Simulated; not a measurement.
# Copper: transport Debye temperature, temperature coefficient and 150 K resistivity from a computed high-temperature series

## Problem

The resistance of a copper winding serves as its thermometer, and the losses of a cooled conductor depend on how far its resistivity falls. Both uses need a law that carries a few known resistivities to other temperatures.

For fcc copper the phonon-limited resistivity has been computed from first principles (density-functional theory, PBE functional) at 200, 300, 400, 500 and 600 K. The crystal is perfect, and its lattice is harmonic and held at fixed volume. Starting structures of one or more of the runs came from the Crystallography Open Database. A further computed value, at 150 K, is withheld from the fit. The two coldest fitted values are given here; all five stand in the first table of the solution.

| quantity | symbol | value | unit | origin |
| --- | --- | --- | --- | --- |
| withheld temperature | $T^*$ | 150 | K | setting of the series |
| resistivity at 200 K (from the table) | $\rho_1$ | 1.140 | µΩ cm | computed [1] |
| resistivity at 300 K (from the table) | $\rho_2$ | 1.819 | µΩ cm | computed [1] |

[1] Computed: unnamed code, DFT PBE, scalar-relativistic, plane waves, PAW.

1. Fit the high-temperature form of the Bloch–Grüneisen law to the five values and find the transport Debye temperature $\theta_R$.
2. Find the temperature coefficient of resistivity at 293 K.
3. Predict the resistivity at 150 K from the law, and from a straight line through the values at 200 and 300 K.
4. Judge both predictions against the withheld value, and find what limits the law.

## From electron scattering to a straight line

The lowest-order variational solution of the Boltzmann equation, with electronic properties taken as constant within a few $k_BT$ of the Fermi level, gives

$$\rho\propto T\int\frac{d\omega}{\omega}\,\alpha^2F_{tr}(\omega)\left[\frac{x/2}{\sinh(x/2)}\right]^2,\qquad x=\frac{\hbar\omega}{k_BT}.$$

The transport spectrum $\alpha^2F_{tr}$ counts phonons by their power to degrade a current. At high temperature the squared bracket is $1-x^2/12+x^4/240-\dots$ Stopping after the second term leaves

$$\rho=AT\left[1-\frac{\mu_2}{12T^2}\right],$$

where $\mu_2$ is the mean of $(\hbar\omega/k_B)^2$ under the weight $\alpha^2F_{tr}/\omega$. The Bloch–Grüneisen idealisation sets $\alpha^2F_{tr}\propto\omega^4$ up to a cutoff $\theta_R$. The weight is then $\omega^3$, so $\mu_2=\tfrac23\theta_R^2$ and

$$\rho=AT\left[1-\frac{\theta_R^2}{18T^2}\right].$$

With $Y=10^3\rho/T$ and $X=10^6/T^2$ ($\rho$ in µΩ cm, $T$ in K), this is a line $Y=a+bX$ with $a=10^3A$ and $b=-a\theta_R^2/(18\times10^6)$.

## Slope and transport Debye temperature

In the table, $u$ and $w$ are $X$ and $Y$ less their means.

Fitted rows; u = X less its mean, w = Y less its mean; the sums of the last two columns are S_xx and S_xy (computed: unnamed code, DFT PBE, scalar-relativistic, plane waves, PAW):

| T (K) | ρ (µΩ cm) | X | Y | u | w | u² | u·w |
| --- | --- | --- | --- | --- | --- | --- | --- |
| 200 | 1.140 | 25.000 | 5.700 | 15.1722 | −0.3978 | 230.20 | −6.0355 |
| 300 | 1.819 | 11.111 | 6.063 | 1.2832 | −0.0348 | 1.65 | −0.0447 |
| 400 | 2.477 | 6.250 | 6.192 | −3.5778 | 0.0942 | 12.80 | −0.3370 |
| 500 | 3.126 | 4.000 | 6.252 | −5.8278 | 0.1542 | 33.96 | −0.8986 |
| 600 | 3.769 | 2.778 | 6.282 | −7.0498 | 0.1842 | 49.70 | −1.2986 |
| sum |  | 49.139 | 30.489 |  |  | 328.31 | −8.6144 |
| mean |  | 9.8278 | 6.0978 |  |  |  |  |

The least-squares slope and intercept are

$$b=\frac{S_{xy}}{S_{xx}}=\frac{-8.6144}{328.31}=-0.0262,$$

$$a=\bar Y-b\bar X=6.0978+0.0262\times9.8278=6.3553.$$

The transport Debye temperature follows:

$$\theta_R=\sqrt{\frac{-18\times10^6\,b}{a}}=\sqrt{\frac{18\times10^6\times0.0262}{6.3553}}=272\ \text{K}.$$

A common scale error in all resistivities cancels in $b/a$; an error that changes with temperature does not. The 200 K row supplies most of $S_{xy}$ and so largely fixes the slope.

Residuals of the line, Y less (intercept + slope × X) (arithmetic):

| X | Y | line | residual |
| --- | --- | --- | --- |
| 25.000 | 5.700 | 5.7003 | −0.0003 |
| 11.111 | 6.063 | 6.0642 | −0.0012 |
| 6.250 | 6.192 | 6.1915 | 0.0005 |
| 4.000 | 6.252 | 6.2505 | 0.0015 |
| 2.778 | 6.282 | 6.2825 | −0.0005 |

Squaring the residuals, summing them, dividing by $5-2=3$ and taking the root gives a scatter $s=0.0012$. The residuals are comparable with the rounding of the tabulated resistivities and show no clear curvature.

## Temperature coefficient at 293 K

The resistivity on the fitted curve is

$$\rho_{293}=\frac{293}{10^3}\left(6.3553-\frac{0.0262\times10^6}{293^2}\right)=1.773\ \text{µΩ cm}.$$

Differentiating $\rho=10^{-3}(aT+10^6b/T)$ changes the sign of the second term:

$$\alpha_{293}=\frac{1}{\rho}\frac{d\rho}{dT}=\frac{6.3553+0.0262\times10^6/293^2}{10^3\times1.773}=3.76\times10^{-3}\ \text{K}^{-1}.$$

A resistivity strictly proportional to $T$ would give $1/T$, about $3.4\times10^{-3}\ \text{K}^{-1}$. The excess of a tenth comes from the phonon energies not being negligible beside $k_BT$.

## Prediction for 150 K

Here $X^*=10^6/150^2=44.44$, well outside the fitted range, where only the form of the law holds the curve:

$$\rho^*=\frac{150}{10^3}\,(6.3553-0.0262\times44.44)=0.7786\ \text{µΩ cm}.$$

The straight line in $\rho$ against $T$ gives

$$\rho^*_{\rm lin}=1.819+\frac{1.819-1.140}{100}\,(150-300)=0.8005\ \text{µΩ cm}.$$

The standard error of $Y$ at the withheld temperature is

$$\sigma_{\rm pred}=s\sqrt{1+\frac15+\frac{(X^*-\bar X)^2}{S_{xx}}}=0.0012\sqrt{1+\frac15+\frac{34.61^2}{328.31}}=0.0026.$$

| quantity | this estimate | held against | unit | estimate less reference |
| --- | --- | --- | --- | --- |
| ρ at 150 K, series | 0.7786 | 0.7818 (a) | µΩ cm | −0.0032 (−0.4 %) |
| the same, straight line | 0.8005 | 0.7818 (a) | µΩ cm | +0.019 (+2.4 %) |
| θ_R, against the Debye temperature of the second moment of the phonon spectrum | 272 | 313 (b) | K | −41.0 (−13.1 %) |

(a) Full calculation of the withheld temperature, by the program, DFT PBE, scalar-relativistic, plane waves, PAW.

(b) Full calculation, as in [1].

## Why the two predictions miss on opposite sides

The references come from the same kind of calculation as the fitted values. They test the form of the law, not the resistivity of a real copper wire.

The straight line is too high because $d\rho/dT$ grows on cooling in this range, and a chord taken from warmer rows misses that growth. The law includes it and reduces the miss from 2.4 % to 0.4 %.

The remaining miss is about 0.02 in $Y$, some eight times $\sigma_{\rm pred}$. Since the scatter of computed values is misfit and rounding, this ratio is only a guide, but the miss also exceeds what rounding can explain.

Its sign is that of the first omitted term. For the $\omega^3$ weight the mean fourth power is $\mu_4=\tfrac12\theta_R^4$, so the bracket gains $+\theta_R^4/480T^4$. This is about 2 % at 150 K and 0.7 % at 200 K. The fitted slope absorbs part of it, leaving roughly 1 % of $AT$ at 150 K, which the higher terms, alternating in sign, reduce somewhat. Truncation therefore explains a prediction that is too low, and would by itself make it lower still.

Further computed values show the same trend.

Further members of the series, neither fitted nor withheld (outside the range of the series, or beyond five rows) (computed: unnamed code, DFT PBE, scalar-relativistic, plane waves, PAW):

| T (K) | ρ (µΩ cm) |
| --- | --- |
| 20 | 0.001 |
| 50 | 0.061 |
| 80 | 0.250 |
| 100 | 0.403 |
| 273 | 1.639 |
| 800 | 5.049 |

At 100 K the fitted law gives about 0.37 µΩ cm, already some 7 % low. It reaches zero at $\theta_R/\sqrt{18}$, about 64 K, while the computed resistivity is still positive at 50 K. The truncated law must not be used there.

## What the result says of copper

The miss at 150 K is smaller than truncation alone suggests, and the shape of the phonon spectrum cannot account for this. For any spectrum $\mu_4\ge\mu_2^2$, which permits a fourth moment only about a tenth below the Bloch–Grüneisen value. The cause lies in the law's starting point. The computed resistivities solve the linearised Boltzmann equation in full, whereas the law rests on its lowest-order solution. The full calculation shows that the complete solution lies about 4 % below the lowest-order one between 200 and 600 K, but about 6 % below it at 150 K. This extra lowering in the cold brings the computed value closer to the truncated law and hides part of the truncation error.

Truncation also lowers $\theta_R$. At 200 K the omitted term cancels about 7 % of the $1/T^2$ term, which makes $\theta_R$ too small by 3 to 4 %, or about 10 K. The step from the lowest-order to the full solution steepens the fitted slope and raises $\theta_R$ by nearly as much, so the two errors largely cancel. Most of the distance from the Debye temperature of the phonon second moment therefore has another origin. The two temperatures weight the same modes differently: one by their effect on the current, the other by their number. The full calculation shows that weighting by electron–phonon coupling gives a slightly lower root-mean-square phonon energy than counting the modes does, whereas the idealised $\omega^3$ weight would give a higher one.

For a real winding, the coefficient found here is that of a perfect crystal at fixed volume. Thermal expansion softens the phonons and raises the coefficient; defects add a nearly constant resistivity and lower it.

Measured cost of this study's runs, whether or not they are used above (PBE, Cu, 1 atom, cutoff 420 eV), all on 4 threads of Arm Neoverse V1, shared host:

| run | k-mesh | q-mesh | dense mesh | wall time |
| --- | --- | --- | --- | --- |
| cell relaxation | 14×14×14 | – | – | 1.7 s |
| DFPT phonons and electron-phonon coupling | 24×24×24 | 6×6×6 | 36×36×36 | 26 min |
